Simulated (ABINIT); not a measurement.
Two runs on LiBr (Fm-3m).

Symmetry: Fm-3m, No. 225, cubic system. Conventional cell: a = 5.501 Å, b = 5.501 Å, c = 5.501 Å, α = 90.00°, β = 90.00°, γ = 90.00°. Nearest to Li lie 6 Br at 2.75 Å. Nearest to Br lie 6 Li at 2.75 Å. Farther neighbours and most contacts between anions are not listed.

```
Li Br
1.0
     0.00000    2.75065    2.75065
     2.75065    0.00000    2.75065
     2.75065    2.75065    0.00000
Li Br
1 1
Direct
  0.00000 0.00000 0.00000
  0.50000 0.50000 0.50000
```

The cell and positions come from the Crystallography Open Database and are kept as given unless a step says otherwise.

The first (ABINIT, G0W0 on PBE, norm-conserving files, 4×4×4 mesh, 36 bands, screening to 108.8 eV, Godby-Needs plasmon pole) moved the gap on the mesh from 4.94 eV to 6.87 eV.

Q: What gap does the second give (ABINIT, QSGW on PBE, norm-conserving files, 4×4×4 mesh, 36 bands, screening to 108.8 eV, Godby-Needs plasmon pole, carried to self-consistency)?

7.86 eV, that is +0.99 eV from the first. Updating levels and orbitals weakens the screening, and without vertex terms the gap overshoots.

The 4×4×4 mesh is coarse for this cell, which bears on the long-range parts of exchange and screening.

In the updated screening the q = 0 part is built from Kohn-Sham bands under a rigid shift, the other q from the quasiparticle levels.

Wall times in the study that this comes from, which may hold more runs than are used here (ABINIT, PBE, LiBr, 2 atoms, cutoff 33 Ha), all on 4 MPI ranks of Intel Xeon Platinum 8488C (Sapphire Rapids), shared host:

| run | k-mesh | bands | screening cutoff | frequencies | runs | wall time |
| --- | --- | --- | --- | --- | --- | --- |
| SCF | 6×6×6 | – | – | – | 1 | 4.3 s |
| states at fixed density | 4×4×4 | 40 | – | – | 1 | 4.9 s |
| screening | 4×4×4 | 36 | 4 Ha | plasmon pole | 1 | 3.3 s |
| G0W0 self-energy | 4×4×4 | 36 | 4 Ha | plasmon pole | 1 | 2.3 s |
| QSGW self-energy, one cycle | 4×4×4 | 36 | 4 Ha | plasmon pole | 6 | 32 to 33 s each |
| screening, one cycle | 4×4×4 | 36 | 4 Ha | plasmon pole | 10 | 2 to 3.1 s each |

Each time is that of one step. Some steps read the files of earlier runs, which need not all be listed here.

[Paths, hosts, dates, memory and timing lines, banners, echoed tables and standing remarks are left out of the program output.]

[Logs are printed without paths, hosts, clocks, repeated set-up lines and the standing remarks that a program may print on its own settings, such as how far it seeks lower states.]

[Runs of the session that timed out or met a known fault of the program may be left out.]

[Hosts, paths, dates, database ids (printed as entryN), source tags and the programs' standing remarks are cut or masked in the printed files.]

[G0W0 gaps are taken among the corrected bands and points alone; a level outside them can change the order at an edge.]

[Where the unnamed code stands beside ABINIT at settings called matched, ABINIT's density can come from a denser mesh and the files from another edition; pairs whose starting gaps differed by over 0.03 eV were left out, so agreement reads better than it is.]
